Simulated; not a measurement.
**What goes wrong in a band-gap calculation: TaAgO3 (R3c)**

Aim: a reference run on TaAgO3 (R3c), then inputs with one mistake each.

Main program and level: unnamed code; DFT, LDA, plane waves, PAW; PAW set soft_1.

## 1. Starting point

The structure is trigonal, space group R3c (No. 161). Conventional cell: a = 5.528 Å, b = 5.528 Å, c = 13.716 Å, α = 90.00°, β = 90.00°, γ = 120.00°. Nearest to Ta lie 6 O at 1.96 to 2.03 Å. Ag has 6 O at 2.40 to 2.78 Å nearest. Nearest to O lie 2 Ta at 1.96 to 2.03 Å and 2 Ag at 2.40 to 2.78 Å. Farther neighbours and most contacts between anions are not listed.

Coordinates:

```cif
data_structure
_symmetry_space_group_name_H-M 'R3c:H'
_symmetry_Int_Tables_number 161
_cell_length_a 5.5281
_cell_length_b 5.5281
_cell_length_c 13.7159
_cell_angle_alpha 90.000
_cell_angle_beta 90.000
_cell_angle_gamma 120.000
_cell_volume 363.00
loop_
_atom_site_label
_atom_site_type_symbol
_atom_site_symmetry_multiplicity
_atom_site_Wyckoff_symbol
_atom_site_fract_x
_atom_site_fract_y
_atom_site_fract_z
_atom_site_occupancy
Ta1 Ta 6 a 0.00000 0.00000 0.00264 1
Ag1 Ag 6 a 0.66667 0.33333 0.08433 1
O1 O 18 b 0.23299 0.33382 0.08139 1
```

Geometry: measured cell, ions relaxed with LDA. The runs that relaxed it are not among those shown. Spin-orbit coupling is left out unless a step names it.

## 2. The sound run: LDA bands

The cheap functional maps the bands first; the places of the edges decide which points the dearer methods must see.

Contents of input.yaml:

```yaml
crystal:
  lattice:
    - [2.76405, 1.5958250116, 4.5719666667]
    - [-2.76405, 1.5958250116, 4.5719666667]
    - [0.0, -3.1916500231, 4.5719666667]
  atoms:
    - { symbol: Ta, position: [-0.0026385787, -0.0026385787, -0.0026385787] }
    - { symbol: Ta, position: [0.4973614213, 0.4973614213, 0.4973614213] }
    - { symbol: Ag, position: [0.249001027, 0.249001027, 0.249001027] }
    - { symbol: Ag, position: [0.749001027, 0.749001027, 0.749001027] }
    - { symbol: O, position: [0.8177770211, 0.6856263691, 0.2524341615] }
    - { symbol: O, position: [0.2524341615, 0.8177770211, 0.6856263691] }
    - { symbol: O, position: [0.6856263691, 0.2524341615, 0.8177770211] }
    - { symbol: O, position: [0.7524341615, 0.1856263691, 0.3177770211] }
    - { symbol: O, position: [0.1856263691, 0.3177770211, 0.7524341615] }
    - { symbol: O, position: [0.3177770211, 0.7524341615, 0.1856263691] }
kpoints:
  mp_grid: { grid: [6, 6, 6] }
  band_path:
    path:
      - [[0.0, 0.0, 0.0], [-0.5, -0.5, -0.5], [-0.24788857, -0.75211143, -0.5]]
      - [[0.24788857, -0.5, -0.24788857], [0.0, -0.5, 0.0], [0.0, 0.0, 0.0], [0.37394429, -0.37394429, 0.0]]
      - [[0.0, -0.62605571, -0.37394429], [0.0, -0.5, -0.5], [0.0, 0.0, 0.0]]
    npoints: 10
hamiltonian:
  xc: lda
  pseudopotentials: { kind: paw, paw: { folder: soft_1 }, xc_functional: pbe }
scf:
  occupations: { method: fermi_dirac, width: 0.02 }
  n_extra_bands: 7
output:
  eigenvalues: true
  forces: true
  stress: true
  write_density: true
  write_potential: true
  elf: true
  volumetric_format: npy
```

Launch:

```
$ dft run input.yaml --threads 3 --pin off --max-ram 92160MiB --backend cuda --events-out ev --progress --plain --runs-dir out --devices 1 --max-vram 13GiB
```

Numbers of over 12 decimals in the logs are rounded to 6 here.

What it wrote:

```text
scf.n_extra_bands = 7 over 50 filled bands (N_el = 100.0): the run solves 57 bands
GPUs: using 1 of 1 available (devices: 1).
Engine: dft, x86_64-unknown-linux-gnu
Pseudopotentials: kind: paw
Pseudopotential: Ta, paw, valence charge 13, recommended cutoff 420 eV (normal), soft_1/Ta.paw
Pseudopotential: Ag, paw, valence charge 19, recommended cutoff 420 eV (normal), soft_1/Ag.paw
Pseudopotential: O, paw, valence charge 6, recommended cutoff 420 eV (normal), soft_1/O.paw
Functional definition: SPW92
  exchange = slater_x
  correlation = pw_c
device memory: the entry about to start is reckoned to put 3.1 GiB on a device that reports 43.6 GiB free (of which the cap on the GPU budget leaves the run 13.0 GiB)
GPU FFT provider: cuFFT
GPU libraries: cuBLAS 13.8.2, cuFFT 12.4.0, cuSOLVER 12.3.4
Crystal: 10 atoms, lattice volume = 121.000 Å³
Basis set: ecut = 420 eV, 2361 PW (Γ)
Bands: 57, of which v1, the nominal top of the filled ones, is band 50 counted from 1 (49 counted from 0)
Symmetry: 6 space group operations
Space group: R3c (ITA 161), of the structure as read, at distance tolerance 4.9e-5 Å
k-points: 32 of 216 (time reversal used)
Non-local potential: Ta, projectors of the file, l = 0: 3, l = 1: 2, l = 2: 2, l = 3: 1
Non-local potential: Ag, projectors of the file, l = 0: 3, l = 1: 2, l = 2: 2, l = 3: 1
Non-local potential: O, projectors of the file, l = 0: 2, l = 1: 2, l = 2: 1
PAW form: soft (Blöchl's): semilocal exchange-correlation on the pseudo side does not see the compensation charge
PAW frozen core: Ta, regenerated for the run's functional, and the local potential with it (the file was generated under x = pbe(κ = 0.804, μ = 0.219515), c = pbe(β = 0.066725))
PAW frozen core: Ag, regenerated for the run's functional, and the local potential with it (the file was generated under x = pbe(κ = 0.804, μ = 0.219515), c = pbe(β = 0.066725))
PAW frozen core: O, regenerated for the run's functional, and the local potential with it (the file was generated under x = pbe(κ = 0.804, μ = 0.219515), c = pbe(β = 0.066725))
PAW one-centre angular grid: Ta, 590 points (default); XC on 64 Gauss nodes
PAW one-centre angular grid: Ag, 590 points (default); XC on 64 Gauss nodes
PAW one-centre angular grid: O, 110 points (default); XC on 64 Gauss nodes
Initial density: superposition of atomic densities (chi_scale 0.1, normalization cell, long waves kept (reshape's long-wave potential 0.00 eV rms))
Initial wavefunctions: pseudopotential atomic-orbital guess
GPU buffer pool allocated for 64000 grid points (all kernels)
GPU transforms: local potential and band sums: pruned to the plane-wave sphere, on 40×40×40
Functional: x = slater, c = lda
[...]
SCF iter   5: F=—  HF=-37619.612997 eV  |F-HF|=—  |Δ(HF+E_count)|=   4.49e-4  Δρ=6.28e-4  dr2=3.82e-4  ethr=1.17e-6  ⟨swp⟩=2.0  Hψ=2556  notcnv=0  defer=32
SCF iter   6: F=—  HF=-37619.613453 eV  |F-HF|=—  |Δ(HF+E_count)|=   4.56e-4  Δρ=2.10e-4  dr2=4.65e-5  ethr=3.82e-7  ⟨swp⟩=2.0  Hψ=2880  notcnv=0  defer=32
SCF iter   7: F=—  HF=-37619.613693 eV  |F-HF|=—  |Δ(HF+E_count)|=   2.40e-4  Δρ=4.42e-5  dr2=2.15e-6  ethr=4.65e-8  ⟨swp⟩=2.3  Hψ=2832  notcnv=0  defer=31
SCF iter   8: F=-37619.613693 eV  HF=-37619.613693 eV  |F-HF|=1.50e-9  |Δ(HF+E_count)|=   3.99e-8  Δρ=6.28e-6  dr2=4.41e-8  ethr=1.00e-10  ⟨swp⟩=12.3  Hψ=14999  notcnv=0
SCF 1 converged in 8 iterations: F = -37619.613693 eV  dr2 = 4.41e-8
[...]
device memory: the entry about to start is reckoned to put 3.2 GiB on a device that reports 42.7 GiB free (of which the cap on the GPU budget leaves the run 13.0 GiB)
NSCF: frozen V_eff on 73 k-points
SCF converged after 8 iterations
Free energy (F): -37619.613693 eV
Harris-Foulkes:  -37619.613693 eV  (|F-HF|=1.50e-9)
Internal energy: -37619.613693 eV  (E = F + TS)
E sigma→0 (E₀):  -37619.613693 eV
Fermi energy:    12.135893 eV
--- Per-component energies (eV) ---
  E_band       = -905.900837
  E_kinetic    = 2711.718898
  E_local      = -7899.396344  (includes V_loc(G=0)·N_el)
  E_nonlocal   = 401.463858
  E_hartree    = 3386.844536
  E_xc         = -1365.466290
  E_vxc        = -1400.361039  (∫ρ·V_xc dr)
  E_paw        = -24678.699320  (= ΣΔE_a)
  E_vpaw       = -1493.024055  (= ΣTr[D̂ρ^β])
  E_aug_tail   = 0.005759  (compensation charges beyond the density's cutoff)
  E_ewald      = -10178.633928
  E_core_change = 2.549139  (= ΣΔE_core)
  E_smearing   = -0.000000  (= −TS)
  E_closure    = -0.000000  (closes the sum)
  Σ components = -37619.613693   (vs F -37619.613693, Δ=0.00e0)
--- Forces (eV/Å), atoms counted from 1 ---
  atom   1  Ta     0.00000000     0.00000000     0.00968818
  atom   2  Ta    -0.00000000     0.00000000     0.00968818
  atom   3  Ag    -0.00000000    -0.00000000    -0.00079976
  atom   4  Ag     0.00000000    -0.00000000    -0.00079976
  atom   5  O      0.00006023    -0.01064173    -0.00296095
  atom   6  O      0.00918589     0.00537303    -0.00296095
  atom   7  O     -0.00924612     0.00526870    -0.00296095
  atom   8  O      0.00924612     0.00526870    -0.00296095
  atom   9  O     -0.00006023    -0.01064173    -0.00296095
  atom  10  O     -0.00918589     0.00537303    -0.00296095
  max |Σ_I F_I| component: 1.11e-5 eV/Å
--- Stress (GPa, compression-positive) ---
       -8.936498      -0.000000      -0.000000
       -0.000000      -8.936498       0.000000
       -0.000000       0.000000      -6.468380
  P = ⅓ Tr σ = -8.1138 GPa (-81.138 kbar)
--- Band table (eV; the first three rows and the last of 32) ---
  k-point 0: bands = [... 46 lower, 10.4646, 10.5447, 11.0529, 11.0529, 13.1844, 13.2600, 13.2600, 13.4985, ... 3 higher]
  k-point 1: bands = [... 46 lower, 10.3942, 10.7620, 11.0009, 11.0866, 13.4357, 13.4883, 13.5753, 14.0192, ... 3 higher]
  k-point 2: bands = [... 46 lower, 10.6806, 10.8104, 11.0164, 11.1239, 13.8510, 14.1553, 14.3141, 15.2686, ... 3 higher]
  k-point 31: bands = [... 46 lower, 10.9156, 10.9156, 10.9156, 10.9156, 14.4900, 14.4900, 15.2880, 15.2880, ... 3 higher]
```

Elapsed: 12 s, on 1 × NVIDIA H100 80GB HBM3 (shared by 6 runs) with 3 threads of AMD EPYC 7R13 (Zen 3), shared host; peak memory 1 GiB.

Reading the cycles: dr2 is the Hartree energy of the density residual (eV), the measure of convergence; HF is the Harris–Foulkes estimate of the energy, which meets the free energy F at convergence.

This step gave:

* pressure: -8.114 GPa
* filled bands: 50
* gap: 1.849 eV
* valence top at: k = (0.167, 0.167, -0.333)
* conduction bottom at: F
* least direct gap: 1.948 eV

The gap is indirect, with the least direct gap 0.10 eV higher. The pressure of -8 GPa says that this functional would shrink the cell; it is kept.

## 3. Faulty input 1

Edit input.yaml of step 2 so:

```diff
@@ -20,6 +20,12 @@
     path:
-      - [[0.0, 0.0, 0.0], [-0.5, -0.5, -0.5], [-0.24788857, -0.75211143, -0.5]]
-      - [[0.24788857, -0.5, -0.24788857], [0.0, -0.5, 0.0], [0.0, 0.0, 0.0], [0.37394429, -0.37394429, 0.0]]
-      - [[0.0, -0.62605571, -0.37394429], [0.0, -0.5, -0.5], [0.0, 0.0, 0.0]]
-    npoints: 10
+      - [0.0, 0.0, 0.0]
+      - [-0.5, -0.5, -0.5]
+      - [-0.24788857, -0.75211143, -0.5]
+      - [0.24788857, -0.5, -0.24788857]
+      - [0.0, -0.5, 0.0]
+      - [0.37394429, -0.37394429, 0.0]
+      - [0.0, -0.62605571, -0.37394429]
+      - [0.0, -0.5, -0.5]
+      - [0.1666666667, 0.1666666667, -0.3333333333]
+    npoints: 1
 hamiltonian:
@@ -30,2 +36,3 @@
   n_extra_bands: 7
+  max_iter: 60
 output:
@@ -38 +45,3 @@
   volumetric_format: npy
+basis:
+  ecutwfc: 100
```

What it wrote:

```text
Warning: basis.ecutwfc = 100 eV is below the records' recommended 420 eV, and the density's cutoff is lower with it unless basis.ecutrho_ratio is high enough to keep the records' density cutoff: compare with a run at a higher cutoff
[...]
GPUs: using 1 of 1 available (devices: 1).
[...]
GPU FFT provider: cuFFT
GPU libraries: cuBLAS 13.8.2, cuFFT 12.4.0, cuSOLVER 12.3.4
Crystal: 10 atoms, lattice volume = 121.000 Å³
Basis set: ecut = 100 eV, 283 PW (Γ)
Bands: 57, of which v1, the nominal top of the filled ones, is band 50 counted from 1 (49 counted from 0)
Symmetry: 6 space group operations
[...]
k-points: 32 of 216 (time reversal used)
[...]
GPU buffer pool allocated for 8000 grid points (all kernels)
[...]
SCF iter   1: F=—  HF=-37051.630291 eV  |F-HF|=—  |Δ(HF+E_count)|=         —  Δρ=8.19e-1  dr2=5.86e2  ethr=3.10e-3  ⟨swp⟩=5.9  Hψ=6357  notcnv=0
[...]
SCF iter  10: F=-36727.315396 eV  HF=-36727.315396 eV  |F-HF|=1.41e-9  |Δ(HF+E_count)|=   6.16e-8  Δρ=2.85e-6  dr2=9.05e-9  ethr=1.00e-10  ⟨swp⟩=13.4  Hψ=15514  notcnv=0
SCF 1 converged in 10 iterations: F = -36727.315396 eV  dr2 = 9.05e-9
[...]
NSCF: frozen V_eff on 9 k-points
SCF converged after 10 iterations
Free energy (F): -36727.315396 eV
[...]
Internal energy: -36727.310801 eV  (E = F + TS)
E sigma→0 (E₀):  -36727.313099 eV
Entropy (-TS):   -0.004594 eV (-0.459 meV/atom)
Fermi energy:    15.355658 eV
[...]
--- Forces (eV/Å), atoms counted from 1 ---
  atom   1  Ta    -0.00000000    -0.00000000    -2.22714597
  atom   2  Ta     0.00000000    -0.00000000    -2.22714597
  atom   3  Ag    -0.00000000     0.00000000     1.07780179
  atom   4  Ag     0.00000000     0.00000000     1.07780179
  atom   5  O     -1.34997288     1.59925173     0.38355544
  atom   6  O     -0.71000619    -1.96873668     0.38355544
  atom   7  O      2.05997907     0.36948494     0.38355544
  atom   8  O     -2.05997907     0.36948494     0.38355544
  atom   9  O      1.34997288     1.59925173     0.38355544
  atom  10  O      0.71000619    -1.96873668     0.38355544
  max |Σ_I F_I| component: 2.64e-3 eV/Å
--- Stress (GPa, compression-positive) ---
      -36.580223      -0.000000      -0.000000
       -0.000000     -36.580223       0.000000
       -0.000000       0.000000     -29.584904
  P = ⅓ Tr σ = -34.2484 GPa (-342.484 kbar)
--- Band table (eV; the first three rows and the last of 32) ---
  k-point 0: bands = [... 46 lower, 13.1828, 13.5935, 13.5935, 14.0090, 14.4776, 16.1786, 16.4823, 16.4823, ... 3 higher]
  k-point 1: bands = [... 46 lower, 13.6829, 13.9967, 14.4161, 14.5603, 14.6350, 15.9835, 16.9652, 17.3667, ... 3 higher]
  k-point 2: bands = [... 46 lower, 13.2674, 13.6094, 14.2302, 14.8405, 15.3870, 16.7986, 18.1287, 18.2971, ... 3 higher]
  k-point 31: bands = [... 46 lower, 15.3604, 15.3604, 15.3604, 15.3604, 16.2934, 16.2934, 19.3249, 19.3249, ... 3 higher]
```

Elapsed: 4.5 s, on 1 × NVIDIA H100 80GB HBM3 (shared by 6 runs) with 3 threads; peak memory 0.96 GiB.

It printed:

- Fermi energy: 15.36 eV
- pressure: -34.25 GPa
- gap: -1.018 eV
- least direct gap: 0.07468 eV

What is wrong here?

The run ended normally, though the input holds a fault or crude settings.

The fault: cutoff far too low. The basis can't hold the pseudo-orbitals, so levels and energy are far off. The gap by band count reads -1.02 eV (the bands overlap) against 1.85 eV.

(Continued in part 2 of 2.)

[Paths, hosts, dates, memory and timing lines, banners, echoed tables and standing remarks are left out of the program output.]

[Logs are printed without paths, hosts, clocks, repeated set-up lines and the standing remarks that a program may print on its own settings, such as how far it seeks lower states.]

[Runs of the session that timed out or met a known fault of the program may be left out.]

[Cells called generated may have been cut or substituted from an entry of the Crystallography Open Database or the Materials Project.]

[Hosts, paths, dates, database ids (printed as entryN), source tags and the programs' standing remarks are cut or masked in the printed files.]
